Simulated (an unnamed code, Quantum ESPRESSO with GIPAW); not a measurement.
# Working through the 23Na shielding tensor of NaOH

A GIPAW calculation (PBE, plane-wave PAW, Quantum ESPRESSO with GIPAW in a patched development version; no macroscopic shape term) gives this shielding tensor, in ppm and Cartesian axes, for one Na site of NaOH (atom 1; NaO6; site symmetry 3m):

```
    531.35        0.00        0.00
      0.00      531.35        0.00
      0.00        0.00      513.64
```

The cell is the R3m form of a database entry, atoms relaxed, static and at 0 K.

**Task.** Find the isotropic shielding, the principal values, span and skew, and the reduced anisotropy and asymmetry.

1. The isotropic value is a third of the trace: (531.35 + 531.35 + 513.64) / 3 = 525.4 ppm.

2. Line positions depend to first order on the symmetric part alone, (σ + σᵀ)/2, which here differs from the tensor by rounding at most. Less the isotropic value it is

```
      5.90        0.00        0.00
      0.00        5.90        0.00
      0.00        0.00      -11.81
```

3. For this traceless matrix D, let p = tr(D²)/6 = 34.85 and q = det(D)/2 = -205.7. With φ = arccos(q / p^(3/2)) / 3 = 60.00°, the eigenvalues are 2√p cos(φ + 120°·m): 5.9, 5.9 and -11.8. So σ11 = 513.6, σ22 = 531.4 and σ33 = 531.4 ppm.

4. Span Ω = σ33 − σ11 = 17.7 ppm. Skew κ = 3(σ_iso − σ22)/Ω = -1.00.

5. In the Haeberlen order, zz is the value farthest from σ_iso (513.6), yy the nearest (531.4). The reduced anisotropy is σ_zz − σ_iso = -11.8 ppm and η = (σ_yy − σ_xx)/(σ_zz − σ_iso) = 0.00. η = 0 and κ = ±1 follow from the axis through the site.

6. From the shielding alone, a static powder pattern of a rigid site is 17.7 ppm wide, with its peak 0.0 ppm from the most shielded edge; the quadrupolar coupling of this nucleus reshapes it and can swamp it.

Wall times in the study that this comes from, which may hold more runs than are used here (PBE, NaHO, 3 atoms, k-mesh 5×5×5, cutoff 75 Ry), all on 2 MPI ranks of Arm Neoverse N1, shared host:

| program | run | wall time |
| --- | --- | --- |
| Quantum ESPRESSO's pw.x | SCF | 29 s |
| Quantum ESPRESSO's gipaw.x | NMR shieldings | 2.8 min |

Each time is that of one step. Some steps read the files of earlier runs, which need not all be listed here.

[Banner, clock, file and message-heading lines were taken out of the pw.x and gipaw.x logs.]

[Logs are printed without paths, hosts, clocks, repeated set-up lines and the standing remarks that a program may print on its own settings, such as how far it seeks lower states.]

[Hosts, paths, dates, database ids (printed as entryN), source tags and the programs' standing remarks are cut or masked in the printed files.]

[This study's Quantum ESPRESSO runs used a patched development version (8.0dev).]
